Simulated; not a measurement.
## SrAl2S4 (Cccm): Sr_i (6-fold void), q = +1

Wanted: the geometry of Sr_i (6-fold void) at charge +1 in SrAl2S4 (Cccm), and the states that it brings. We take a cell of 56 host atoms with 1 Sr put in.

Main program and level: unnamed code; plane-wave PAW DFT, PBEsol; relaxation and single points of a defect supercell at fixed charge in a uniform background.

## (1) The structure

The cell holds 57 atoms: 9 Sr, 16 Al and 32 S. Cell: a = 14.695 Å, b = 11.978 Å, c = 11.937 Å, α = 75.8°, β = 52.2°, γ = 52.0°. It derives from SrAl2S4 (space group Cccm). Nearest the centre at fractional (0.356, 0.370, 0.130): Sr57 at 0.00 Å, S49 at 2.93 Å, S33 at 2.94 Å, Sr5 at 2.97 Å, Sr8 at 2.97 Å, S37 at 3.02 Å, S54 at 3.07 Å, S51 at 3.18 Å. The cell carries charge +1.

The host's dielectric constants go in as inputs: (5.15, 4.65, 4.64) for the electrons alone, (9.32, 8.46, 7.92) with the ions, from a response run on this crystal (DFPT, PBEsol) at that run's own cell.

The cell's shortest repeat is 11.8 Å.

The total moment is held at 1 μB.

## (2) Relaxation, PBEsol

Each atom starts 0.05 Å or so off its site in a random direction. Forces are taken at one point at (¼, ¼, ¼). The cell holds 1 electron fewer than the neutral one, with a uniform background that keeps it neutral on the whole. The electron count is odd, so at least one spin is unpaired; this run locks the moment at 1 μB.

File qp1_M1.relax/input.yaml:

```yaml
crystal:
  lattice:
    - [0.0, 10.36681709, 10.41477452]
    - [5.91708563, 0.0, 10.41477452]
    - [5.91708563, 10.36681709, 0.0]
  atoms:
    - { symbol: Sr, position: [0.375, 0.875, 0.125] }
    - { symbol: Sr, position: [0.375, 0.875, 0.625] }
    - { symbol: Sr, position: [0.875, 0.375, 0.125] }
    - { symbol: Sr, position: [0.875, 0.375, 0.625] }
    - { symbol: Sr, position: [0.125, 0.625, 0.375] }
    - { symbol: Sr, position: [0.125, 0.625, 0.875] }
    - { symbol: Sr, position: [0.625, 0.125, 0.375] }
    - { symbol: Sr, position: [0.625, 0.125, 0.875] }
    - { symbol: Al, position: [0.11860939, 0.88139061, 0.11981368] }
    - { symbol: Al, position: [0.11860939, 0.88139061, 0.61981368] }
    - { symbol: Al, position: [0.61860939, 0.38139061, 0.11981368] }
    - { symbol: Al, position: [0.61860939, 0.38139061, 0.61981368] }
    - { symbol: Al, position: [0.38139061, 0.61860939, 0.38018632] }
    - { symbol: Al, position: [0.38139061, 0.61860939, 0.88018632] }
    - { symbol: Al, position: [0.88139061, 0.11860939, 0.38018632] }
    - { symbol: Al, position: [0.88139061, 0.11860939, 0.88018632] }
    - { symbol: Al, position: [0.36981368, 0.13018632, 0.36860939] }
    - { symbol: Al, position: [0.36981368, 0.13018632, 0.86860939] }
    - { symbol: Al, position: [0.86981368, 0.63018632, 0.36860939] }
    - { symbol: Al, position: [0.86981368, 0.63018632, 0.86860939] }
    - { symbol: Al, position: [0.13018632, 0.36981368, 0.13139061] }
    - { symbol: Al, position: [0.13018632, 0.36981368, 0.63139061] }
    - { symbol: Al, position: [0.63018632, 0.86981368, 0.13139061] }
    - { symbol: Al, position: [0.63018632, 0.86981368, 0.63139061] }
    - { symbol: S, position: [0.32363615, 0.67636385, 0.09106717] }
    - { symbol: S, position: [0.32363615, 0.67636385, 0.59106717] }
    - { symbol: S, position: [0.82363615, 0.17636385, 0.09106717] }
    - { symbol: S, position: [0.82363615, 0.17636385, 0.59106717] }
    - { symbol: S, position: [0.17636385, 0.82363615, 0.40893283] }
    - { symbol: S, position: [0.17636385, 0.82363615, 0.90893283] }
    - { symbol: S, position: [0.67636385, 0.32363615, 0.40893283] }
    - { symbol: S, position: [0.67636385, 0.32363615, 0.90893283] }
    - { symbol: S, position: [0.34106717, 0.15893283, 0.07363615] }
    - { symbol: S, position: [0.34106717, 0.15893283, 0.57363615] }
    - { symbol: S, position: [0.84106717, 0.65893283, 0.07363615] }
    - { symbol: S, position: [0.84106717, 0.65893283, 0.57363615] }
    - { symbol: S, position: [0.15893283, 0.34106717, 0.42636385] }
    - { symbol: S, position: [0.15893283, 0.34106717, 0.92636385] }
    - { symbol: S, position: [0.65893283, 0.84106717, 0.42636385] }
    - { symbol: S, position: [0.65893283, 0.84106717, 0.92636385] }
    - { symbol: S, position: [0.41743096, 0.91743096, 0.33256904] }
    - { symbol: S, position: [0.41743096, 0.91743096, 0.83256904] }
    - { symbol: S, position: [0.91743096, 0.41743096, 0.33256904] }
    - { symbol: S, position: [0.91743096, 0.41743096, 0.83256904] }
    - { symbol: S, position: [0.08256904, 0.08256904, 0.16743096] }
    - { symbol: S, position: [0.08256904, 0.08256904, 0.66743096] }
    - { symbol: S, position: [0.58256904, 0.58256904, 0.16743096] }
    - { symbol: S, position: [0.58256904, 0.58256904, 0.66743096] }
    - { symbol: S, position: [0.08256904, 0.58256904, 0.16743096] }
    - { symbol: S, position: [0.08256904, 0.58256904, 0.66743096] }
    - { symbol: S, position: [0.58256904, 0.08256904, 0.16743096] }
    - { symbol: S, position: [0.58256904, 0.08256904, 0.66743096] }
    - { symbol: S, position: [0.41743096, 0.41743096, 0.33256904] }
    - { symbol: S, position: [0.41743096, 0.41743096, 0.83256904] }
    - { symbol: S, position: [0.91743096, 0.91743096, 0.33256904] }
    - { symbol: S, position: [0.91743096, 0.91743096, 0.83256904] }
    - { symbol: Sr, position: [0.356364, 0.370336, 0.129664] }
  host:
    repeats: [1, 1, 1]
    atoms:
      - { symbol: Sr, position: [0.375, 0.875, 0.125] }
      - { symbol: Sr, position: [0.375, 0.875, 0.625] }
      # ... 54 more atoms of the perfect host
total_charge: 1
basis:
  ecutwfc: 420
  xc_grid: 2
hamiltonian:
  xc: pbesol
kpoints:
  mp_grid: { grid: [1, 1, 1], shift: [0.25, 0.25, 0.25] }
magnetization:
  spin_polarized: true
  initial_magnetization: 1
  spin_locking: { lock_magnetization: hard }
scf:
  occupations: { method: fixed }
  max_iter: 100
output:
  forces: true
  charged_corrections:
    epsilon: [5.15, 4.65, 4.64]
    static_epsilon: [9.32, 8.46, 7.92]
    defect_position: [0.356364, 0.370336, 0.129664]
relax:
  f_tol: 0.02
  max_steps: 80
  random_displacement: { amplitude: 0.05, seed: 2711 }
checkpoint:
  write: "../qp1_M1.relax.run"
  compress: false
  write_wavefunctions: true
  write_every: 100000
```

Run with:

```sh
$ dft run input.yaml --threads 4 --pin off --max-ram 7536MiB --backend cpu --events-out ev --progress --plain --runs-dir out
```

Numbers of over 12 decimals in the logs are rounded to 6 here.

Output:

```text
[... repeated set-up lines and file paths are left out, and long positions are rounded to six places ...]
Engine: dft, x86_64-unknown-linux-gnu
Pseudopotentials: kind: paw
Pseudopotential: Sr, paw, valence charge 10, recommended cutoff 420 eV (normal), Sr.paw
Pseudopotential: Al, paw, valence charge 3, recommended cutoff 420 eV (normal), Al.paw
Pseudopotential: S, paw, valence charge 6, recommended cutoff 420 eV (normal), S.paw
Functional definition: PBEsol
  exchange = pbesol_x
  correlation = pbesol_c
Crystal: 57 atoms, lattice volume = 1277.713 Å³
Basis set: ecut = 420 eV, 24919 PW (Γ), exchange–correlation on 200×162×160 points (8 copies of the dense FFT grid, shifted against one another)
Bands: 222, of which v1, the nominal top of the filled ones, is band 165 counted from 1 (164 counted from 0)
Symmetry: 1 space group operations
k-points: 1
Non-local potential: Sr, projectors of the file, l = 0: 3, l = 1: 2, l = 2: 2
Non-local potential: Al, projectors of the file, l = 0: 2, l = 1: 2, l = 2: 1
Non-local potential: S, projectors of the file, l = 0: 2, l = 1: 2, l = 2: 2
PAW form: soft (Blöchl's): semilocal exchange-correlation on the pseudo side does not see the compensation charge
PAW frozen core: Sr, regenerated for the run's functional, and the local potential with it (the file was generated under x = pbe(κ = 0.804, μ = 0.219515), c = pbe(β = 0.066725))
PAW frozen core: Al, regenerated for the run's functional, and the local potential with it (the file was generated under x = pbe(κ = 0.804, μ = 0.219515), c = pbe(β = 0.066725))
PAW frozen core: S, regenerated for the run's functional, and the local potential with it (the file was generated under x = pbe(κ = 0.804, μ = 0.219515), c = pbe(β = 0.066725))
PAW one-centre angular grid: Sr, 110 points (default); XC on 64 Gauss nodes
PAW one-centre angular grid: Al, 110 points (default); XC on 64 Gauss nodes
PAW one-centre angular grid: S, 110 points (default); XC on 64 Gauss nodes
Initial density: superposition of atomic densities (chi_scale 0.1, normalization cell, long waves kept (reshape's long-wave potential 0.23 eV rms))
Starting moments: Σ|m| = 1 μB on 57 of 57 sites
Initial wavefunctions: pseudopotential atomic-orbital guess
Functional: x = pbesol(κ = 0.804, μ = 0.123457), c = pbesol(β = 0.046)
SCF iter   1: F=—  HF=-68244.679223 eV  |F-HF|=—  |Δ(HF+E_count)|=         —  Δρ=2.11e-2 (↑2.11e-2 ↓1.98e-2)  dr2=6.17e1  dr2_m=7.00e-2  M=1.000 μB ∫|m|=1.010 μB  β_m=0.30  ethr=3.10e-3  ⟨swp⟩=8.0  Hψ=1958  notcnv=0  defer=110
preconditioner: auto → Resta (q_TF=auto, 2.176 Å⁻¹)  ε∞=4.1  [insulator: Δε(μ)=0.186 eV  Ē_g=9.413 eV  n_scr=192 (ndim 8)  ℏωp=16.7 eV  f_vac=0.000  ε∞_Penn≈4.1]
spin=Collinear: Resta preconditioning applied to the charge; magnetization (m = ρ↑ − ρ↓) channel mixes plain (no charge-response kernel on spin).
SCF iter   2: F=—  HF=-68234.571959 eV  |F-HF|=—  |Δ(HF+E_count)|=    1.01e1  Δρ=1.46e-2 (↑1.46e-2 ↓1.36e-2)  dr2=2.30e1  dr2_m=6.17e-2  M=1.000 μB ∫|m|=1.020 μB  β_m=0.55  ethr=3.10e-3  ⟨swp⟩=5.0  Hψ=812  notcnv=0  defer=108
SCF iter   3: F=—  HF=-68227.249128 eV  |F-HF|=—  |Δ(HF+E_count)|=    7.32e0  Δρ=4.09e-3 (↑4.01e-3 ↓4.09e-3)  dr2=1.63e0  dr2_m=1.01e-3  M=1.000 μB ∫|m|=1.075 μB  β_m=0.64  ethr=3.10e-3  ⟨swp⟩=5.5  Hψ=991  notcnv=0  defer=109
SCF iter   4: F=—  HF=-68226.900017 eV  |F-HF|=—  |Δ(HF+E_count)|=   3.49e-1  Δρ=1.57e-3 (↑1.57e-3 ↓1.44e-3)  dr2=1.02e-1  dr2_m=4.46e-3  M=1.000 μB ∫|m|=1.099 μB  β_m=0.82  ethr=4.97e-4  ⟨swp⟩=5.5  Hψ=737  notcnv=0  defer=111
SCF iter   5: F=—  HF=-68226.941820 eV  |F-HF|=—  |Δ(HF+E_count)|=   4.18e-2  Δρ=2.86e-4 (↑2.52e-4 ↓2.86e-4)  dr2=9.85e-3  dr2_m=6.40e-5  M=1.000 μB ∫|m|=1.095 μB  β_m=0.91  ethr=3.10e-5  ⟨swp⟩=5.0  Hψ=744  notcnv=0  defer=111
SCF iter   6: F=—  HF=-68226.951671 eV  |F-HF|=—  |Δ(HF+E_count)|=   9.85e-3  Δρ=1.09e-4 (↑1.04e-4 ↓1.09e-4)  dr2=1.35e-3  dr2_m=2.32e-5  M=1.000 μB ∫|m|=1.100 μB  β_m=0.96  ethr=2.99e-6  ⟨swp⟩=4.0  Hψ=649  notcnv=0  defer=111
SCF iter   7: F=—  HF=-68226.954396 eV  |F-HF|=—  |Δ(HF+E_count)|=   2.73e-3  Δρ=4.61e-5 (↑4.61e-5 ↓4.40e-5)  dr2=2.64e-4  dr2_m=1.24e-6  M=1.000 μB ∫|m|=1.101 μB  β_m=0.97  ethr=4.11e-7  ⟨swp⟩=4.0  Hψ=660  notcnv=0  defer=111
SCF iter   8: F=—  HF=-68226.954733 eV  |F-HF|=—  |Δ(HF+E_count)|=   3.37e-4  Δρ=1.78e-5 (↑1.33e-5 ↓1.78e-5)  dr2=3.49e-5  dr2_m=3.67e-7  M=1.000 μB ∫|m|=1.101 μB  β_m=0.98  ethr=8.03e-8  ⟨swp⟩=2.5  Hψ=628  notcnv=0  defer=111
SCF iter   9: F=—  HF=-68226.954763 eV  |F-HF|=—  |Δ(HF+E_count)|=   3.05e-5  Δρ=6.65e-6 (↑6.65e-6 ↓6.53e-6)  dr2=2.34e-6  dr2_m=2.62e-7  M=1.000 μB ∫|m|=1.101 μB  β_m=0.99  ethr=3.04e-9  ⟨swp⟩=5.5  Hψ=1424  notcnv=0
SCF iter  10: F=-68226.954766 eV  HF=-68226.954766 eV  |F-HF|=7.41e-8  |Δ(HF+E_count)|=   2.20e-6  Δρ=2.69e-6 (↑2.69e-6 ↓1.66e-6)  dr2=3.21e-7  dr2_m=2.08e-8  M=1.000 μB ∫|m|=1.101 μB  ethr=7.12e-10  ⟨swp⟩=4.5  Hψ=1111  notcnv=0
SCF 1 converged in 10 iterations: F = -68226.954766 eV  dr2 = 3.21e-7
  greatest PAW one-centre occupation: 0.987 electrons in one spin orbital (limit 2), on the Sr atom at site 56 (counted from 0), in its partial waves of l = 0
relax step   1: F+E_penalty+E_count = -68226.95476561 eV  Δ(F+E_penalty+E_count) = +0.000e0 eV  max|allowed force component| = 2.859e0 eV/Å  Δτ_max = 0.0000 Å  (10 SCF iters, dr2 threshold 1.00e-5 eV, accepted)
[... the SCF cycles and remarks between the steps are left out from here to the last step ...]
relax step   2: F+E_penalty+E_count = -68228.47454716 eV  Δ(F+E_penalty+E_count) = -1.520e0 eV  max|allowed force component| = 1.455e0 eV/Å  Δτ_max = 0.1950 Å  (6 SCF iters, dr2 threshold 1.00e-4 eV, accepted)
relax step   3: F+E_penalty+E_count = -68229.26144847 eV  Δ(F+E_penalty+E_count) = -7.869e-1 eV  max|allowed force component| = 7.435e-1 eV/Å  Δτ_max = 0.2000 Å  (6 SCF iters, dr2 threshold 1.00e-4 eV, accepted)
relax step   4: F+E_penalty+E_count = -68229.43293742 eV  Δ(F+E_penalty+E_count) = -1.715e-1 eV  max|allowed force component| = 1.408e-1 eV/Å  Δτ_max = 0.1894 Å  (6 SCF iters, dr2 threshold 1.00e-4 eV, accepted)
relax step   5: F+E_penalty+E_count = -68229.43697527 eV  Δ(F+E_penalty+E_count) = -4.038e-3 eV  max|allowed force component| = 7.786e-2 eV/Å  Δτ_max = 0.0696 Å  (7 SCF iters, dr2 threshold 1.24e-6 eV, accepted)
SCF iter   1: F=—  HF=-68229.451505 eV  |F-HF|=—  |Δ(HF+E_count)|=         —  Δρ=5.72e-4 (↑5.65e-4 ↓5.72e-4)  dr2=2.23e-2  dr2_m=1.40e-5  M=1.000 μB ∫|m|=1.088 μB  β_m=0.30  ethr=1.33e-4  ⟨swp⟩=6.0  Hψ=1286  notcnv=0  defer=111
SCF iter   2: F=—  HF=-68229.448148 eV  |F-HF|=—  |Δ(HF+E_count)|=   3.36e-3  Δρ=4.06e-4 (↑4.00e-4 ↓4.06e-4)  dr2=1.00e-2  dr2_m=4.28e-6  M=1.000 μB ∫|m|=1.088 μB  β_m=0.61  ethr=6.79e-6  ⟨swp⟩=2.0  Hψ=753  notcnv=0  defer=111
SCF iter   3: F=—  HF=-68229.445887 eV  |F-HF|=—  |Δ(HF+E_count)|=   2.26e-3  Δρ=7.14e-5 (↑7.14e-5 ↓6.97e-5)  dr2=2.01e-4  dr2_m=8.89e-7  M=1.000 μB ∫|m|=1.088 μB  β_m=0.77  ethr=3.05e-6  ⟨swp⟩=3.0  Hψ=659  notcnv=0  defer=111
SCF iter   4: F=—  HF=-68229.445921 eV  |F-HF|=—  |Δ(HF+E_count)|=   3.38e-5  Δρ=1.47e-5 (↑1.47e-5 ↓1.38e-5)  dr2=1.79e-5  dr2_m=5.91e-8  M=1.000 μB ∫|m|=1.088 μB  β_m=0.79  ethr=6.11e-8  ⟨swp⟩=2.5  Hψ=654  notcnv=0  defer=110
SCF iter   5: F=—  HF=-68229.447037 eV  |F-HF|=—  |Δ(HF+E_count)|=   1.12e-3  Δρ=4.89e-6 (↑4.81e-6 ↓4.89e-6)  dr2=2.14e-6  dr2_m=1.93e-9  M=1.000 μB ∫|m|=1.089 μB  β_m=0.89  ethr=5.43e-9  ⟨swp⟩=2.0  Hψ=631  notcnv=0  defer=103
SCF iter   6: F=—  HF=-68229.447041 eV  |F-HF|=—  |Δ(HF+E_count)|=   3.82e-6  Δρ=1.88e-6 (↑1.86e-6 ↓1.88e-6)  dr2=3.74e-7  dr2_m=6.56e-10  M=1.000 μB ∫|m|=1.089 μB  β_m=0.91  ethr=6.50e-10  ⟨swp⟩=2.5  Hψ=663  notcnv=0  defer=103
SCF iter   7: F=-68229.447041 eV  HF=-68229.447041 eV  |F-HF|=9.25e-8  |Δ(HF+E_count)|=   5.08e-7  Δρ=6.14e-7 (↑6.14e-7 ↓5.77e-7)  dr2=5.42e-8  dr2_m=1.54e-10  M=1.000 μB ∫|m|=1.089 μB  ethr=3.04e-11  ⟨swp⟩=4.5  Hψ=1411  notcnv=0
SCF 6 converged in 7 iterations: F = -68229.447041 eV  dr2 = 5.42e-8
relax step   6: F+E_penalty+E_count = -68229.44704141 eV  Δ(F+E_penalty+E_count) = -1.007e-2 eV  max|allowed force component| = 1.819e-2 eV/Å  Δτ_max = 0.0401 Å  (7 SCF iters, accepted)
NSCF: frozen V_eff on 1 k-points
the band table was solved once a step of the walk had ended and its energy, with any forces and stress, was formed, with the checks that follow a solve (2469 applications of the Hamiltonian). They found nothing against the state; [...]
SCF converged after 7 iterations
Stability checked in part: among states of this total moment the steps that led to this state did not find it unstable. No probe was made; neither looks for a lower state of another moment (fixed_total_moment; see scf.lower_state_search)
Magnetization: 1.0000 μB (165.0000 up, 164.0000 down)
Absolute magnetization: 1.0879 μB (∫|ρ↑−ρ↓|, with the PAW one-centre terms)
Spin contamination: 0.0021 ħ² per cell (⟨S²⟩ above its minimum at these occupations)
Per-site moments (μB) at R_I (Å): [(0.000820728, 1.256104), (0.00095006, 1.265349), (0.000997822, 1.267426), [... 54 left out ...]
Free energy (F): -68229.447041 eV
Harris-Foulkes:  -68229.447041 eV  (|F-HF|=9.25e-8)
Internal energy: -68229.447041 eV  (E = F + TS)
E sigma→0 (E₀):  -68229.447041 eV
Fermi energy:    8.015964 (↑ 8.015964, ↓ 4.613900) eV
--- Per-component energies (eV) ---
  E_band       = -997.413407
  E_kinetic    = 6023.528213
  E_local      = -10728.834237  (includes V_loc(G=0)·N_el)
  E_nonlocal   = 2903.609285
  E_hartree    = 3067.618507
  E_xc         = -5267.636254
  E_vxc        = -4737.712337  (∫ρ·V_xc dr)
  E_paw        = -49771.461091  (= ΣΔE_a)
  E_vpaw       = -593.242245  (= ΣTr[D̂ρ^β])
  E_aug_tail   = -0.000000  (compensation charges beyond the density's cutoff)
  E_ewald      = -14459.769192
  E_core_change = 3.497729  (= ΣΔE_core)
  E_smearing   = -0.000000  (= −TS)
  E_closure    = 0.000000  (closes the sum)
  E_deformation_potential = 12.709573  (in the stress; not in F)
  Σ components = -68229.447041   (vs F -68229.447041, Δ=0.00e0)
--- Forces (eV/Å), atoms counted from 1 ---
  atom   1  Sr     0.00249477     0.00025635     0.00185776
  atom   2  Sr    -0.00099688    -0.00242811    -0.00313763
  [... 2 atoms left out ...]
  atom   5  Sr    -0.00104294     0.00104867    -0.00129269
  [... 2 atoms left out ...]
  atom   8  Sr     0.00141700    -0.00046215     0.00108937
  [... 12 atoms left out ...]
  atom  21  Al     0.00420003     0.00794956    -0.00132258
  [... 11 atoms left out ...]
  atom  33  S     -0.00806330    -0.00595756     0.00288691
  [... 3 atoms left out ...]
  atom  37  S      0.00778156     0.00555728     0.00178322
  [... 11 atoms left out ...]
  atom  49  S     -0.01090421    -0.00554793     0.00373285
  [... 1 atom left out ...]
  atom  51  S      0.00859030     0.00726867     0.00189206
  [... 1 atom left out ...]
  atom  53  S     -0.01734953     0.00714652     0.00402972
  atom  54  S      0.01188349     0.00208392     0.00188963
  [... 2 atoms left out ...]
  atom  57  Sr     0.00122265    -0.00172266    -0.00241009
  max |Σ_I F_I| component: 1.36e-5 eV/Å
--- Charged-cell corrections in eV (Makov–Payne, q = +1.000 e, ε = [9.320, 8.460, 7.920]) ---
  F (periodic)     = -68229.447041  (uncorrected; the corrections below are reported, never added to it)
  E_corr1          = +0.223219  (monopole, q²α_M/2ε̄L, of the cell on which ε is isotropic)
  F Makov-Payne    = -68229.223822  (F + E_corr1; no measured alignment; for a localised charge, not one spread in a band: unchecked)
  no potential alignment in this run, which stands beside a crystal: run the host's input off dft write-host-input, and read the two finished runs by dft place-levels (neither reads a slab, a wire or a sheet, whose cell leaves a vacuum)
--- Band table (eV) ---
  k-point 0 ↑: bands = ["-28.7368", "-28.7337", "-28.6756", "-28.6654", [... 214 left out ...] "10.9497", "11.0071", "11.0526", "11.0638"]
  k-point 0 ↓: bands = ["-28.7363", "-28.7326", "-28.6745", "-28.6642", [... 214 left out ...] "10.9891", "11.0266", "11.0795", "11.0921"]
--- Relaxed structure (6 steps of the walk, 6 accepted, 0 SCFs on fresh bases) ---
  F+E_penalty+E_count = -68229.44704141 eV   max|allowed force component| = 1.819e-2 eV/Å
  atoms:
    - { symbol: Sr, position: [0.371889, 0.877858, 0.123117] }
    - { symbol: Sr, position: [0.375821, 0.873946, 0.623164] }
    [... 2 atoms left out ...]
    - { symbol: Sr, position: [0.074584, 0.674784, 0.424149] }
    [... 2 atoms left out ...]
    - { symbol: Sr, position: [0.674098, 0.076151, 0.825646] }
    [... 12 atoms left out ...]
    - { symbol: Al, position: [0.125979, 0.368968, 0.131681] }
    [... 11 atoms left out ...]
    - { symbol: S, position: [0.344517, 0.163600, 0.067835] }
    [... 3 atoms left out ...]
    - { symbol: S, position: [0.161432, 0.346839, 0.424053] }
    [... 11 atoms left out ...]
    - { symbol: S, position: [0.083329, 0.578912, 0.172331] }
    [... 1 atom left out ...]
    - { symbol: S, position: [0.577891, 0.084824, 0.164320] }
    [... 1 atom left out ...]
    - { symbol: S, position: [0.414466, 0.422881, 0.327832] }
    - { symbol: S, position: [0.421556, 0.416113, 0.834295] }
    [... 2 atoms left out ...]
    - { symbol: Sr, position: [0.374245, 0.375969, 0.124356] }
```

The job ended after 87 s (4 threads of Intel Xeon 6975P-C (Granite Rapids), shared host; peak memory 3.2 GiB).

The steps of the relaxation:

```csv
step,energy less that of the first step (eV),largest force component (eV/Å)
1,0.0000,2.8593
2,-1.5198,1.4546
3,-2.3067,0.7435
4,-2.4782,0.1408
5,-2.4822,0.0779
6,-2.4923,0.0182
```

The atoms that moved most (Å, from the sites as typed, ahead of the random displacement, the mean shift of all atoms taken out):

```csv
atom,dx,dy,dz,length
Sr8,-0.583,0.006,0.000,0.583
Sr5,0.583,-0.004,-0.009,0.583
Sr57,0.000,0.139,0.242,0.279
S36,0.052,-0.017,-0.091,0.106
S28,-0.062,-0.014,0.082,0.103
S40,-0.049,0.010,-0.089,0.102
S56,-0.040,0.090,0.003,0.099
S55,0.046,-0.087,0.001,0.098
```

The largest force component ends at 0.0182 eV/Å, within the tolerance of 0.02 eV/Å. The energy fell by 2.49 eV, counted from the randomly displaced start.

Neighbours of Sr57 at the end:

```csv
atom,distance (Å)
S54,3.058
S49,3.064
S53,3.066
S51,3.069
S25,3.107
S33,3.113
S32,3.116
S37,3.118
```

(Part 1 of 2 ends here.)

[Logs are printed without paths, hosts, clocks, repeated set-up lines and the standing remarks that a program may print on its own settings, such as how far it seeks lower states.]

[Hosts, paths, dates, database ids (printed as entryN), source tags and the programs' standing remarks are cut or masked in the printed files.]

[A defect's name tells the site on which it was built; relaxed atoms can leave that site.]

[For some hosts the program warned that the k-mesh of the response run may be too coarse for force constants and the static dielectric constant; such warnings are not shown here.]
